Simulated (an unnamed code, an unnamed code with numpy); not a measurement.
# SnS: band edges against volume, part 4 of 4

Wanted: the band edges of SnS over a range of volumes. The cell was relaxed beforehand at this level; its volume lies 1.7 % under that of the starting entry.

unnamed code; DFT PBEsol, scalar-relativistic, plane waves, PAW.

So far, gap (eV): step 5 (curvature at the band edges, V/V0 1.06) 1.22; step 8 (V/V0 1.03) 1.22; step 11 (V/V0 0.97) 1.21; step 14 (V/V0 0.94) 1.21.

## Step 17: Curvature at the band edges, V/V0 0.9

The input, input.yaml:

```yaml
crystal:
  lattice:
    - [4.0567399793, -0.0003172972, 0.0040145854]
    - [0.0003137197, 4.0567600936, 0.0038050455]
    - [0.1360984936, 1.5361641296, 9.7435844973]
  atoms:
    - { symbol: Sn, position: [0.2552300477, 0.3052385397, 0.3550293732] }
    - { symbol: Sn, position: [0.7447699523, 0.6947614603, 0.6449706268] }
    - { symbol: S, position: [0.2457940657, 0.2053587041, 0.6171917912] }
    - { symbol: S, position: [0.7542059343, 0.7946412959, 0.3828082088] }
kpoints:
  mp_grid: { grid: [8, 8, 4] }
hamiltonian:
  xc: pbesol
scf:
  occupations: { method: gaussian, width: 0.01 }
  n_extra_bands: 10
output:
  eigenvalues: true
  eigenstates:
    kpoints:
      - [0.0, 0.0, -0.5]
      - [0.005165202, 3.99e-07, -0.499826714]
      - [-4.04e-07, 0.005165227, -0.498044095]
      - [5.112e-06, 4.845e-06, -0.487594083]
      - [0.003652064, 0.00365265, -0.498494435]
      - [0.003652635, -0.003652085, -0.501260502]
      - [0.003655964, 3.708e-06, -0.49110516]
      - [0.003648735, -3.143e-06, -0.508649776]
      [... 257 more points cut here ...]
checkpoint:
  read: start.run
  write: ck
  compress: false
  write_wavefunctions: false
  write_every: 100000
```

Command:

```
$ dft run input.yaml --threads 4 --pin off --max-ram 8192MiB --backend cpu --events-out ev --progress --plain --runs-dir out
```

Numbers of over 12 decimals in the logs are rounded to 6 here.

The log of the run:

```text
[...]
Crystal: 4 atoms, lattice volume = 160.326 Å³
Basis set: ecut = 420 eV, 3137 PW (Γ)
Bands: 30, of which v1, the nominal top of the filled ones, is band 20 counted from 1 (19 counted from 0)
Symmetry: 2 space group operations
[...]
k-points: 132 of 256
[...]
--- Band table (eV; the first three rows and the last of 132) ---
  k-point 0: bands = [... 16 lower, -0.3581, 1.0656, 1.0659, 2.8683, 4.6876, 6.5372, 6.7636, 7.9064, ... 6 higher]
  k-point 1: bands = [... 16 lower, -0.3581, 1.0657, 1.0658, 2.8674, 4.4824, 6.7637, 7.0544, 7.9086, ... 6 higher]
  k-point 2: bands = [... 16 lower, -0.3580, 1.0656, 1.0658, 2.8663, 4.3235, 6.7638, 7.7993, 7.9054, ... 6 higher]
  k-point 131: bands = [... 16 lower, -0.5299, -0.5298, 1.2228, 1.2236, 6.9739, 6.9881, 7.6317, 7.6440, ... 6 higher]
[key lines of the parts left out:]
SCF converged after 3 iterations
Free energy (F): -13670.910621 eV
Fermi energy:    3.725762 eV
```

Run time: 20 s. Hardware: 4 threads of Arm Neoverse V1, shared host; peak memory 0.84 GiB; 79 s of CPU time.

Principal masses from central differences at 0.008 and 0.03 1/Å; none where several bands meet, where no mass tensor could be fitted or where the gap at the point is too small for a parabola. Band extrema:

```
      band           point      k1      k2       k3  valleys in the zone  degeneracy  E - E_VBM (eV)  direct gap there (eV)  m1 (m_e)  m2 (m_e)  m3 (m_e)  DOS mass of one valley (m_e)  conductivity mass (m_e)  non-parabolicity (1/eV)
conduction               Z       0       0     -0.5                    1           1           1.176                  1.457     0.559      1.07      1.07                         0.862                     0.82                        -
conduction    (0,0.4,0.23)       0  0.4016    0.231                    2           1           1.207                   1.23     0.137     0.149      14.8                         0.672                    0.213                        -
conduction    (0.4,0,0.49)  0.4017       0   0.4929                    2           1           1.209                  1.219     0.135      0.15      25.9                         0.809                    0.213                        -
   valence  (0,0.39,-0.33)       0  0.3928  -0.3253                    2           1               0                  1.222     0.118     0.158      8.48                         0.542                    0.202                     0.97
   valence  (0.39,0,-0.48)   0.392       0  -0.4752                    2           1         -0.0036                  1.218     0.119     0.158      13.7                         0.635                    0.202                     0.96
```

At V/V0 = 0.9 the gap is 1.18 eV, from k = (0, 0.39, -0.33) to Z, against 1.21 eV (k = (0, 0.39, -0.31) to k = (0, 0.4, 0.25)) at 0.94.

## Step 18: Another volume, V/V0 0.85

The next volume of the series.

The cell differs from the one that the last finished run ended in (a 4.057 → 3.843 Å, b 4.057 → 3.843 Å, c 9.865 → 10.358 Å, α 81.0 → 81.9°).

The input, input.yaml:

```yaml
crystal:
  lattice:
    - [3.8428531583, -0.0002976887, 0.0035433132]
    - [0.0003001882, 3.8428968086, 0.0032293642]
    - [0.1272860262, 1.4533190924, 10.2547628974]
  atoms:
    - { symbol: Sn, position: [0.2548593275, 0.2998248756, 0.3695582703] }
    - { symbol: Sn, position: [0.7451406725, 0.7001751244, 0.6304417297] }
    - { symbol: S, position: [0.2462346888, 0.209854318, 0.6054917379] }
    - { symbol: S, position: [0.7537653112, 0.790145682, 0.3945082621] }
kpoints:
  mp_grid: { grid: [8, 8, 4] }
hamiltonian:
  xc: pbesol
scf:
  occupations: { method: gaussian, width: 0.02 }
output:
  forces: true
  stress: true
  eigenvalues: true
relax:
  adjacent_minimum: "off"
  f_tol: 0.001
  max_steps: 60
  cell: { stress_tol: 0.02, fix: [volume] }
```

The log of the run:

```text
[...]
Crystal: 4 atoms, lattice volume = 151.419 Å³
Basis set: ecut = 420 eV, 2975 PW (Γ), exchange–correlation on 54×54×144 points (8 copies of the dense FFT grid, shifted against one another)
Bands: 24, of which v1, the nominal top of the filled ones, is band 20 counted from 1 (19 counted from 0)
Symmetry: 2 space group operations
[...]
k-points: 132 of 256
[...]
cell:  # Å, volume = 151.4194 Å³
    - [4.056773, -0.00031749, 0.00419705]
    - [0.000313249, 4.056803, 0.00427895]
    - [0.137086, 1.537900, 9.202379]
  atoms:
    - { symbol: Sn, position: [0.255564, 0.308586, 0.346434] }
    - { symbol: Sn, position: [0.744436, 0.691414, 0.653566] }
    - { symbol: S, position: [0.245522, 0.202691, 0.624006] }
    - { symbol: S, position: [0.754478, 0.797309, 0.375994] }
[key lines of the parts left out:]
SCF converged after 6 iterations
Free energy (F): -13670.911542 eV
Fermi energy:    4.137426 eV
P = ⅓ Tr σ = -0.0143 GPa (-0.143 kbar)
```

The job ended after 72 s (4 threads; peak memory 0.72 GiB; 4.7 min of CPU time).

The relaxation ends with a largest force component of 7.5e-4 eV/Å.

## Step 19: Bands over the whole zone, band mesh 10×10×6, V/V0 0.85

The input, input.yaml:

```yaml
crystal:
  lattice:
    - [4.0567730532, -0.0003174902, 0.0041970536]
    - [0.000313249, 4.0568025989, 0.0042789545]
    - [0.1370855924, 1.537899537, 9.2023787637]
  atoms:
    - { symbol: Sn, position: [0.2555635107, 0.308586463, 0.3464344627] }
    - { symbol: Sn, position: [0.7444364893, 0.691413537, 0.6535655373] }
    - { symbol: S, position: [0.2455216441, 0.2026913528, 0.6240062179] }
    - { symbol: S, position: [0.7544783559, 0.7973086472, 0.3759937821] }
kpoints:
  mp_grid: { grid: [8, 8, 4] }
  band_path:
    path:
      - [[0.0, 0.0, 0.0], [-0.5, 0.0, 0.0]]
      - [[0.0, -0.5, 0.0], [0.0, 0.0, 0.0], [0.0, 0.0, 0.5]]
      - [[0.5, 0.5, 0.5], [0.0, 0.0, 0.0], [0.0, 0.5, 0.5]]
      - [[0.5, 0.0, 0.5], [0.0, 0.0, 0.0], [-0.5, 0.5, 0.0]]
    npoints: 8
hamiltonian:
  xc: pbesol
scf:
  occupations: { method: gaussian, width: 0.01 }
  n_extra_bands: 10
output:
  eigenvalues: true
  boltztrap: { nscf_kmesh: [10, 10, 6] }
checkpoint:
  read: start.run
  write: ck
  compress: false
  write_wavefunctions: false
  write_every: 100000
```

The log of the run:

```text
[...]
Crystal: 4 atoms, lattice volume = 151.419 Å³
Basis set: ecut = 420 eV, 2965 PW (Γ)
Bands: 30, of which v1, the nominal top of the filled ones, is band 20 counted from 1 (19 counted from 0)
Symmetry: 2 space group operations
[...]
k-points: 132 of 256
[...]
--- Band table (eV; the first three rows and the last of 132) ---
  k-point 0: bands = [... 16 lower, 0.0862, 1.5109, 1.5116, 3.3146, 5.2331, 7.0086, 7.2078, 8.3457, ... 6 higher]
  k-point 1: bands = [... 16 lower, 0.0862, 1.5111, 1.5112, 3.3132, 4.9222, 7.2080, 7.6490, 8.3504, ... 6 higher]
  k-point 2: bands = [... 16 lower, 0.0863, 1.5109, 1.5114, 3.3115, 4.6969, 7.2083, 8.3436, 8.3554, ... 6 higher]
  k-point 131: bands = [... 16 lower, -0.0847, -0.0844, 1.6683, 1.6702, 7.3929, 7.4160, 8.0948, 8.1137, ... 6 higher]
[key lines of the parts left out:]
SCF converged after 3 iterations
Free energy (F): -13670.911631 eV
Fermi energy:    4.136785 eV
```

It took 21 s on 4 threads; peak memory 0.85 GiB; 83 s of CPU time.

## Step 20: Effective masses, V/V0 0.85

input.yaml, the sections that differ from step 19:

```yaml
kpoints:
  mp_grid: { grid: [8, 8, 4] }
output:
  eigenvalues: true
  eigenstates:
    kpoints:
      - [0.0, 0.0, -0.5]
      - [0.005165244, 3.99e-07, -0.499825457]
      - [-4.04e-07, 0.005165281, -0.498041885]
      - [5.344e-06, 5.448e-06, -0.488283167]
      - [0.003652093, 0.003652688, -0.498491984]
      - [0.003652665, -0.003652124, -0.501261176]
      - [0.003656158, 4.134e-06, -0.491591528]
      - [0.0036486, -3.57e-06, -0.508161631]
      [... 257 more points cut here ...]
# crystal, hamiltonian, scf, checkpoint: as in step 19
```

The log of the run:

```text
[...]
Crystal: 4 atoms, lattice volume = 151.419 Å³
Basis set: ecut = 420 eV, 2965 PW (Γ)
Bands: 30, of which v1, the nominal top of the filled ones, is band 20 counted from 1 (19 counted from 0)
Symmetry: 2 space group operations
[...]
k-points: 132 of 256
[...]
--- Band table (eV; the first three rows and the last of 132) ---
  k-point 0: bands = [... 16 lower, 0.0862, 1.5109, 1.5116, 3.3146, 5.2331, 7.0086, 7.2078, 8.3457, ... 6 higher]
  k-point 1: bands = [... 16 lower, 0.0862, 1.5111, 1.5112, 3.3132, 4.9222, 7.2080, 7.6490, 8.3504, ... 6 higher]
  k-point 2: bands = [... 16 lower, 0.0863, 1.5109, 1.5114, 3.3115, 4.6969, 7.2083, 8.3436, 8.3554, ... 6 higher]
  k-point 131: bands = [... 16 lower, -0.0847, -0.0844, 1.6683, 1.6702, 7.3929, 7.4160, 8.0948, 8.1137, ... 6 higher]
[key lines of the parts left out:]
SCF converged after 3 iterations
Free energy (F): -13670.911631 eV
Fermi energy:    4.136785 eV
```

The job ended after 19 s (4 threads; peak memory 0.81 GiB).

Principal masses from central differences at 0.008 and 0.03 1/Å; none where several bands meet, where no mass tensor could be fitted or where the gap at the point is too small for a parabola. Band extrema:

```
      band           point      k1      k2       k3  valleys in the zone  degeneracy  E - E_VBM (eV)  direct gap there (eV)  m1 (m_e)  m2 (m_e)  m3 (m_e)  DOS mass of one valley (m_e)  conductivity mass (m_e)  non-parabolicity (1/eV)
conduction               Z       0       0     -0.5                    1           1             1.1                  1.385     0.449      1.04      1.05                          0.79                    0.725                        -
conduction    (0,0.4,0.26)       0  0.4012   0.2609                    2           1           1.198                  1.234     0.138      0.15      9.27                         0.576                    0.213                        -
conduction    (0.4,0,0.47)  0.3999       0   0.4676                    2           1           1.201                  1.213     0.134     0.149      15.2                         0.672                    0.211                        -
   valence  (0,0.39,-0.32)       0  0.3929  -0.3233                    2           1               0                  1.221     0.118     0.158       5.4                         0.465                      0.2                     0.93
   valence  (0.39,0,-0.47)  0.3913       0  -0.4717                    2           1         -0.0071                  1.213     0.119     0.156      8.85                         0.548                    0.201                     0.96
```

At V/V0 = 0.85 the gap is 1.10 eV, from k = (0, 0.39, -0.32) to Z, against 1.18 eV (k = (0, 0.39, -0.33) to Z) at 0.9.

## Step 21: The series

This step: DFT PBEsol, scalar-relativistic, plane waves, PAW (unnamed code with numpy post-processing).

Series, by row:

```
V/V0  pressure (GPa)  gap (eV)      VBM      CBM  electron conductivity mass (m_e)  hole conductivity mass (m_e)
1.06           -0.01     1.217  general  general                                 -                         0.204
 0.9           -0.01     1.176  general        Z                              0.82                         0.202
0.85           -0.01       1.1  general        Z                             0.725                           0.2
1.03               0     1.217  general  general                             0.216                         0.204
0.97               0     1.214  general  general                             0.216                         0.203
0.94               0     1.214  general  general                             0.217                         0.203
```

Gap against pressure:

```
pressure (GPa)  gap (eV)
      -0.01000      1.22
      -0.01000      1.18
      -0.01000      1.10
       0.00000      1.22
       0.00000      1.21
       0.00000      1.21
```

## Step 22: What came out

```
V/V0, first and last                         : 1.06 and 0.94
pressure (GPa), first and last               : -0.01 and 0
gap (eV), first and last                     : 1.217 and 1.214
hole conductivity mass (m_e), first and last : 0.204 and 0.203
```

What this shows: The conduction-band minimum moves to another point within the series. A real crystal may change phase within this range. Semilocal functionals usually give gaps that are too small, and light masses that are too light along with them. Spin–orbit coupling is left out, which can shift and split bands of the heavier elements. A valley off the symmetry points is so flat that its masses mean little at room temperature.

[Launcher and loader lines and one remark on files are left out of these logs.]

[Logs are printed without paths, hosts, clocks, repeated set-up lines and the standing remarks that a program may print on its own settings, such as how far it seeks lower states.]

[Hosts, paths, dates, database ids (printed as entryN), source tags and the programs' standing remarks are cut or masked in the printed files.]
